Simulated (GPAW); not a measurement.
# Mo on a W site in NaWO3: the Mo L₃ absorption edge, part 3 of 3

What would an atomic-resolution core-loss or X-ray measurement see at and around this defect? System: Mo on a W site in NaWO3.

GPAW 26.7.0; X-ray absorption from dipole matrix elements to empty bands, plane-wave PAW PBE.

So far. Step 5 (Spectrum with XCH, Mo atom 1): Main maxima below 27 eV (height): 0.8 eV (2.95), 3.4 eV (3.72), 8.4 eV (0.53), 16.0 eV (0.38) and 23.6 eV (0.38). At an L edge the dipole rule selects empty d (and weakly s) states on the absorber, and the strong line at the onset measures the empty part of its d band.

The database entry behind the starting cell is an old determination (1949), so it need not match the best structure at ambient conditions.

## Step 7: Spectrum with XCH, O atom 14

The holes are 6.7 Å apart. The excited electron is kept in the cell, where it fills the lowest empty states and screens the hole. After the field has converged, empty bands are computed with the density fixed and the dipole matrix elements are summed.

The absorber has 1 W at 1.92 Å and 1 Mo at 1.94 Å (linear; 1.9 Å from the defect atom).

xas.py

```python
import numpy as np
from ase import Atoms
from ase.parallel import parprint, paropen
from gpaw import GPAW, PW, FermiDirac, Mixer, MixerDif, setup_paths
from gpaw.test import gen
setup_paths.insert(0, '.')
gen('O', name='fch1s', xcname='PBE', corehole=(1, 0, 1), write_xml=True)
from gpaw.mpi import world
world.barrier()

atoms = Atoms('MoW3Na4O12',
    cell=[[3.86, 3.86, 3.86],
     [-3.86, 3.86, -3.86],
     [-3.86, -3.86, 3.86]],
    scaled_positions=[[0.4993671, 0.0003904, 0.0005692],
     [0.4993223, 0.5002997, 0.5005266],
     [0.9992551, 0.0000497, 0.5002236],
     [0.9993181, 0.5000491, 0.0002736],
     [0.9999234, 0.0000371, 0.0000601],
     [0.0001416, 0.5003444, 0.5003345],
     [0.4998259, 0.0000075, 0.5001324],
     [0.4998827, 0.5001611, 0.0000967],
     [0.2473346, 0.7482451, 0.0000521],
     [0.249563, 0.2508437, 0.5014297],
     [0.7490649, 0.7494835, 0.4995104],
     [0.7513438, 0.252757, 0.0015375],
     [0.4987117, 0.251645, 0.2523872],
     [0.4997485, 0.7491142, 0.7484507],
     [0.9993596, 0.250003, 0.7504841],
     [0.9996108, 0.7505058, 0.2502323],
     [0.2473698, 0.0000963, 0.7486124],
     [0.2499105, 0.5005908, 0.2501288],
     [0.7507988, 0.9999591, 0.2521288],
     [0.7489067, 0.4999654, 0.7505707]],
    pbc=True)
atoms.calc = calc = GPAW(legacy_gpaw=True, mode=PW(450, force_complex_dtype=True), xc='PBE', setups={13: 'fch1s'},
    kpts={'size': (3, 3, 3), 'gamma': True}, occupations=FermiDirac(0.1),
    charge=-1, mixer=Mixer(0.1, 5, 50), maxiter=150,
    convergence={'density': 0.0001, 'eigenstates': 1e-6}, txt='scf.txt')
energy = atoms.get_potential_energy() + calc.get_reference_energy()
ef = calc.get_fermi_level()
out = dict(energy=energy, fermi=ef, forces=atoms.get_forces().tolist())
parprint(f'all-electron energy {energy:.4f} eV, Fermi level {ef:.4f} eV')
ev = np.array([[calc.get_eigenvalues(k, s) for k in range(len(calc.get_ibz_k_points()))] for s in range(calc.get_number_of_spins())])
out['homo'], out['lumo'], out['counts'] = ev[ev < ef].max(), ev[ev > ef].min(), sorted(set((ev < ef).sum((0, 2)).tolist()))
out['filled'] = (ev[:, 0] < ef).sum(1).tolist()

from ase.units import Ha
from gpaw.xas import dipole_matrix_elements
nb = int(calc.get_number_of_electrons() / 2) + 129
top, nb = nb, nb + 8 + nb // 12
nscf = calc.fixed_density(kpts={'size': (4, 4, 4), 'gamma': True}, nbands=nb,
    convergence={'bands': top, 'eigenstates': 5e-3}, maxiter=60, txt='nscf.txt')
cell = atoms.cell.array
ops = [cell.T @ U.T @ np.linalg.inv(cell.T) for U in nscf.wfs.kd.symmetry.op_scc]
E = np.arange(-6, 28, 0.1)
fwhm = np.interp(E, [4, 25], [0.9, 3.5])
Y, X, zero, highest = 0, 0, 1e9, 1e9
for spin in range(nscf.get_number_of_spins()):
    wfs = nscf.wfs
    mine = wfs.bd.get_slice()  # this rank's bands
    A = dipole_matrix_elements(wfs.setups[13])
    eps = np.zeros((wfs.kd.nibzkpts, nb))
    d = np.zeros((3, A.shape[1], wfs.kd.nibzkpts, nb), complex)
    for kpt in wfs.kpt_u:
        if kpt.s == spin and 13 in kpt.P_ani:
            eps[kpt.k, mine] = kpt.eps_n * Ha
            d[:, :, kpt.k, mine] = (kpt.weight * wfs.nspins / 2) ** 0.5 * np.inner(A, kpt.P_ani[13])
    world.sum(eps)
    world.sum(d)
    T = np.einsum('amkn,bmkn->abkn', d, d.conj()).real
    T = sum(np.einsum('ai,ijkn,bj->abkn', R, T, R) for R in ops) / len(ops)
    empty = eps > ef
    zero, highest = min(zero, eps[empty].min()), min(highest, eps[:, top - 1].min())
    lines = [(eps, T, empty)] if spin == 0 else lines + [(eps, T, empty)]
for eps, T, empty in lines:
    f = np.einsum('aakn->akn', T).reshape(3, -1)
    x = eps.ravel() - zero
    w = np.interp(x, E, fwhm) / 2.35482
    g = np.exp(-0.5 * ((E[:, None] - x) / w) ** 2) / (w * (2 * np.pi) ** 0.5)
    Y = Y + (f * empty.ravel()) @ g.T
    X = X + (f * ~empty.ravel()) @ g.T
out.update(E=E.round(2).tolist(), xas=Y.tolist(), xes=X.tolist(), zero=zero, valid=highest - zero, nk=len(eps), nb=nb)
for i in range(0, len(E), 10):
    parprint(f'{E[i]:7.2f}', *(f'{v:10.3e}' for v in Y[:, i]))
import json
with paropen('out.json', 'w') as f:
    json.dump(out, f)
```

Command:

```
$ OMP_NUM_THREADS=1 mpirun -n 4 gpaw python xas.py
```

Numbers of over 12 decimals in the logs are rounded to 6 here.

The log of the run:

```text
Input parameters:
  charge: -1
  convergence: {density: 0.0001,
                eigenstates: 1e-06}
  kpts: {gamma: True,
         size: (3, 3, 3)}
  maxiter: 150
  mixer: {backend: pulay,
          beta: 0.1,
          method: separate,
          nmaxold: 5,
          weight: 50}
  mode: {ecut: 450.000000,
         force_complex_dtype: True,
         name: pw}
  occupations: {fixmagmom: False,
[...]
*p    :    -0.062351
*d    :     0.000000
--------------------------------

Diagonalizing with gridspacing h=0.050

state   all-electron     PAW
-------------------------------
2s:      -1.608483    -1.609927
2p:      -1.062351    -1.068630
*d:                   -0.061610
*f:                   -0.013338
-------------------------------
all-electron energy -1468219.5453 eV, Fermi level 7.5738 eV
[...]
26.00  1.562e-05  1.874e-05  1.873e-05
  27.00  1.725e-05  2.124e-05  2.122e-05
[key lines of the parts left out:]
Converged after 18 iterations.
Dipole moment: (0.489888, 0.766662, 0.041833) |e|*Ang
Free energy:   -160.670118
Fermi level: 7.57380
```

The job ended after 6.4 min (4 MPI ranks of Arm Neoverse V1, shared host; peak memory 0.7 GiB).

The O K spectrum, O atom 14, excited-electron core hole (neutral cell) (energy from the lowest empty level; intensity scaled to a mean of 1 over the first 20 eV):

```
E (eV)  isotropic  ε ∥ x  ε ∥ y
  -2.0       0.00   0.00   0.00
  -1.4       0.00   0.00   0.00
  -0.8       0.03   0.00   0.05
  -0.2       0.35   0.01   0.53
   0.4       0.86   0.06   1.27
   1.0       1.82   0.05   2.71
   1.6       1.19   0.03   1.76
   2.2       0.30   0.04   0.43
   2.8       0.31   0.47   0.23
   3.4       0.67   1.75   0.13
   4.0       0.91   2.26   0.24
   4.6       1.02   1.98   0.54
   5.2       1.28   1.56   1.14
   5.8       1.44   1.68   1.33
   6.4       1.40   2.48   0.87
   7.0       1.69   3.33   0.87
   7.6       1.84   3.17   1.18
   8.2       1.79   2.66   1.36
   8.8       1.49   1.85   1.31
   9.4       1.19   1.11   1.23
  10.0       0.99   0.87   1.05
  10.6       0.95   1.22   0.82
  11.2       1.25   1.94   0.90
  11.8       1.58   2.44   1.15
  12.4       1.59   2.26   1.25
  13.0       1.27   1.60   1.10
  13.6       0.89   0.97   0.85
  14.2       0.61   0.55   0.64
  14.8       0.46   0.32   0.53
  15.4       0.39   0.21   0.48
  16.0       0.38   0.20   0.47
  16.6       0.40   0.25   0.47
  17.2       0.43   0.33   0.48
  17.8       0.49   0.42   0.53
  18.4       0.59   0.50   0.64
  19.0       0.73   0.57   0.80
  19.6       0.86   0.61   0.99
  20.2       0.96   0.62   1.14
  20.8       1.01   0.59   1.22
  21.4       0.99   0.54   1.21
  22.0       0.90   0.48   1.12
  22.6       0.77   0.40   0.95
  23.2       0.62   0.33   0.76
  23.8       0.49   0.28   0.59
  24.4       0.39   0.26   0.46
  25.0       0.33   0.25   0.38
  25.6       0.31   0.26   0.33
  26.2       0.31   0.28   0.33
  26.8       0.33   0.29   0.35
  27.4       0.38   0.31   0.41
```

Main maxima below 24 eV (height): 1.1 eV (1.88), 5.7 eV (1.45), 7.8 eV (1.85), 12.1 eV (1.63) and 20.9 eV (1.01). A K edge sees empty p states; the first features are O p mixed into the empty d states of the Mo and W neighbours, and the broad ones above probably into the cations' higher empty bands.

The total-energy difference is 539.12 eV. One term is added: -8.91 eV, since the hole is spin-paired here and a spin-polarised one costs that much less in the free atom (computed apart). The photon energy is then 530.21 eV. The functional leaves an error of a few eV in such absolute values.

## Step 8: Spectrum with XCH, O atom 20

The holes are 6.7 Å apart. The excited electron is kept in the cell, where it fills the lowest empty states and screens the hole. After the field has converged, empty bands are computed with the density fixed and the dipole matrix elements are summed.

The absorber has 2 W at 1.93 Å (linear; 4.3 Å from the defect atom).

xas.py: that of step 7 with these lines changed.

```diff
@@ -35,3 +35,3 @@
     pbc=True)
-atoms.calc = calc = GPAW(legacy_gpaw=True, mode=PW(450, force_complex_dtype=True), xc='PBE', setups={13: 'fch1s'},
+atoms.calc = calc = GPAW(legacy_gpaw=True, mode=PW(450, force_complex_dtype=True), xc='PBE', setups={19: 'fch1s'},
     kpts={'size': (3, 3, 3), 'gamma': True}, occupations=FermiDirac(0.1),
@@ -61,3 +61,3 @@
     mine = wfs.bd.get_slice()  # this rank's bands
-    A = dipole_matrix_elements(wfs.setups[13])
+    A = dipole_matrix_elements(wfs.setups[19])
     eps = np.zeros((wfs.kd.nibzkpts, nb))
@@ -65,5 +65,5 @@
     for kpt in wfs.kpt_u:
-        if kpt.s == spin and 13 in kpt.P_ani:
+        if kpt.s == spin and 19 in kpt.P_ani:
             eps[kpt.k, mine] = kpt.eps_n * Ha
-            d[:, :, kpt.k, mine] = (kpt.weight * wfs.nspins / 2) ** 0.5 * np.inner(A, kpt.P_ani[13])
+            d[:, :, kpt.k, mine] = (kpt.weight * wfs.nspins / 2) ** 0.5 * np.inner(A, kpt.P_ani[19])
     world.sum(eps)
```

The log of the run:

```text
Input parameters:
  charge: -1
  convergence: {density: 0.0001,
                eigenstates: 1e-06}
  kpts: {gamma: True,
         size: (3, 3, 3)}
  maxiter: 150
  mixer: {backend: pulay,
          beta: 0.1,
          method: separate,
          nmaxold: 5,
          weight: 50}
  mode: {ecut: 450.000000,
         force_complex_dtype: True,
         name: pw}
  occupations: {fixmagmom: False,
[...]
*p    :    -0.062351
*d    :     0.000000
--------------------------------

Diagonalizing with gridspacing h=0.050

state   all-electron     PAW
-------------------------------
2s:      -1.608483    -1.609927
2p:      -1.062351    -1.068630
*d:                   -0.061610
*f:                   -0.013338
-------------------------------
all-electron energy -1468219.2761 eV, Fermi level 7.5974 eV
[...]
26.00  1.853e-05  1.852e-05  1.571e-05
  27.00  2.166e-05  2.165e-05  1.692e-05
[key lines of the parts left out:]
Converged after 17 iterations.
Dipole moment: (0.925573, 0.766507, 0.512181) |e|*Ang
Free energy:   -160.403579
Fermi level: 7.59737
```

Elapsed: 6.3 min, on 4 MPI ranks; peak memory 0.71 GiB; 25 min of CPU time.

The O K spectrum, O atom 20, excited-electron core hole (neutral cell) (energy from the lowest empty level; intensity scaled to a mean of 1 over the first 20 eV):

```
E (eV)  isotropic  ε ∥ x  ε ∥ z
  -2.0       0.00   0.00   0.00
  -1.5       0.00   0.00   0.00
  -1.0       0.01   0.01   0.00
  -0.5       0.12   0.17   0.01
   0.0       0.43   0.63   0.04
   0.5       0.89   1.31   0.04
   1.0       1.59   2.37   0.03
   1.5       1.47   2.19   0.02
   2.0       0.67   1.00   0.02
   2.5       0.37   0.52   0.07
   3.0       0.27   0.22   0.37
   3.5       0.44   0.13   1.05
   4.0       0.68   0.25   1.55
   4.5       1.00   0.55   1.90
   5.0       1.46   1.06   2.26
   5.5       1.76   1.39   2.49
   6.0       1.48   1.07   2.30
   6.5       1.29   0.74   2.38
   7.0       1.72   0.91   3.33
   7.5       2.17   1.22   4.07
   8.0       2.21   1.37   3.89
   8.5       1.89   1.31   3.04
   9.0       1.47   1.22   1.97
   9.5       1.16   1.13   1.21
  10.0       0.96   0.93   1.02
  10.5       0.97   0.76   1.38
  11.0       1.22   0.82   2.01
  11.5       1.50   1.04   2.43
  12.0       1.57   1.21   2.30
  12.5       1.37   1.19   1.73
  13.0       1.05   1.02   1.10
  13.5       0.75   0.80   0.65
  14.0       0.54   0.61   0.39
  14.5       0.41   0.50   0.25
  15.0       0.35   0.44   0.18
  15.5       0.34   0.42   0.16
  16.0       0.35   0.42   0.20
  16.5       0.37   0.43   0.26
  17.0       0.41   0.45   0.33
  17.5       0.45   0.48   0.39
  18.0       0.52   0.56   0.44
  18.5       0.61   0.68   0.47
  19.0       0.71   0.83   0.48
  19.5       0.82   0.98   0.49
  20.0       0.90   1.11   0.50
  20.5       0.96   1.19   0.51
  21.0       0.98   1.22   0.51
  21.5       0.95   1.18   0.48
  22.0       0.87   1.08   0.44
  22.5       0.76   0.94   0.39
  23.0       0.63   0.78   0.34
  23.5       0.52   0.62   0.30
  24.0       0.42   0.50   0.27
  24.5       0.36   0.41   0.26
  25.0       0.32   0.35   0.26
  25.5       0.30   0.32   0.26
  26.0       0.30   0.31   0.27
  26.5       0.31   0.33   0.28
  27.0       0.34   0.37   0.29
  27.5       0.39   0.43   0.30
```

Main maxima below 24 eV (height): 1.2 eV (1.69), 5.5 eV (1.76), 7.8 eV (2.25), 11.9 eV (1.58) and 20.9 eV (0.98). A K edge sees empty p states; the first features are O p mixed into the empty d states of the W neighbours, and the broad ones above probably into the cations' higher empty bands.

The total-energy difference is 539.39 eV. With the free-atom term of -8.91 eV for this edge, the photon energy is 530.48 eV.

## Step 9: Site by site

```
atom                                                           surroundings  onset shift (eV)  energy of the highest intensity below 24 eV
  14  1 W at 1.92 Å and 1 Mo at 1.94 Å (linear; 1.9 Å from the defect atom)             +0.00                                          1.1
  20                     2 W at 1.93 Å (linear; 4.3 Å from the defect atom)             +0.27                                          7.8
```

On one energy scale, from the first site's zero:

```
E (eV)  atom 14  atom 20
  -2.0     0.00     0.00
  -1.0     0.01     0.00
   0.0     0.51     0.25
   1.0     1.82     1.22
   2.0     0.45     1.08
   3.0     0.40     0.30
   4.0     0.91     0.55
   5.0     1.16     1.20
   6.0     1.41     1.69
   7.0     1.69     1.44
   8.0     1.84     2.25
   9.0     1.38     1.69
  10.0     0.99     1.05
  11.0     1.12     1.06
  12.0     1.63     1.57
  13.0     1.27     1.23
  14.0     0.69     0.64
  15.0     0.43     0.38
  16.0     0.38     0.34
  17.0     0.42     0.39
  18.0     0.52     0.48
  19.0     0.73     0.65
  20.0     0.93     0.86
  21.0     1.01     0.98
  22.0     0.90     0.92
  23.0     0.67     0.70
  24.0     0.45     0.47
  25.0     0.33     0.34
  26.0     0.31     0.30
  27.0     0.34     0.32
```

## Step 10: Summary of results

```yaml
absorber_and_edge: Mo L₃, atom 1 of the ground-state input (counted from 1)
surroundings: 6 O at 1.94 Å (octahedral; the defect atom itself)
highest_intensity_below_24_ev: 3.4 eV above the zero, height 3.72
```

The Mo L₃ edge of atom 1, with 6 O at 1.94 Å (octahedral; the defect atom itself), has its highest intensity of the first 24 eV at 3.4 eV above the zero, 3.7 times the mean level of the first 20 eV (Gaussian full width 1.78 eV up to 4 eV, rising linearly to 3.5 eV at 25 eV). The O K spectra of the 2 sites differ in shape by up to 14 % r.m.s. after the best shift, and their zeros spread over 0.27 eV. Only the L₃ part is meant: spin–orbit coupling of the core level isn't computed and the L₂ copy isn't added. The script folds with a Gaussian, whereas the core hole's own line is a Lorentzian, so the onset is too steep and the first peak too high. The cell shows no gap over 0.35 eV; the host's own band filling, the defect's levels or the functional may be the cause. In so small a cell the defects form an ordered array, and no site is far from one. Lifetime broadening is put in by hand, and intensities beyond about 20 eV depend on it and on the partial waves; weight that the partial waves miss at high energy is lost.

[Banner, clock and machine lines of the logs are left out without a mark of their own.]

[Logs are printed without paths, hosts, clocks, repeated set-up lines and the standing remarks that a program may print on its own settings, such as how far it seeks lower states.]

[Hosts, paths, dates, database ids (printed as entryN), source tags and the programs' standing remarks are cut or masked in the printed files.]

[Lists of maxima count a maximum above −3 eV only where it reaches 4 % of the highest in the window and stands out from its surroundings by 2 % of it (1.5 % where it reaches 55 %); shoulders and weaker maxima are passed over, and of the rest the first, up to two pre-edge ones and the few strongest are named.]
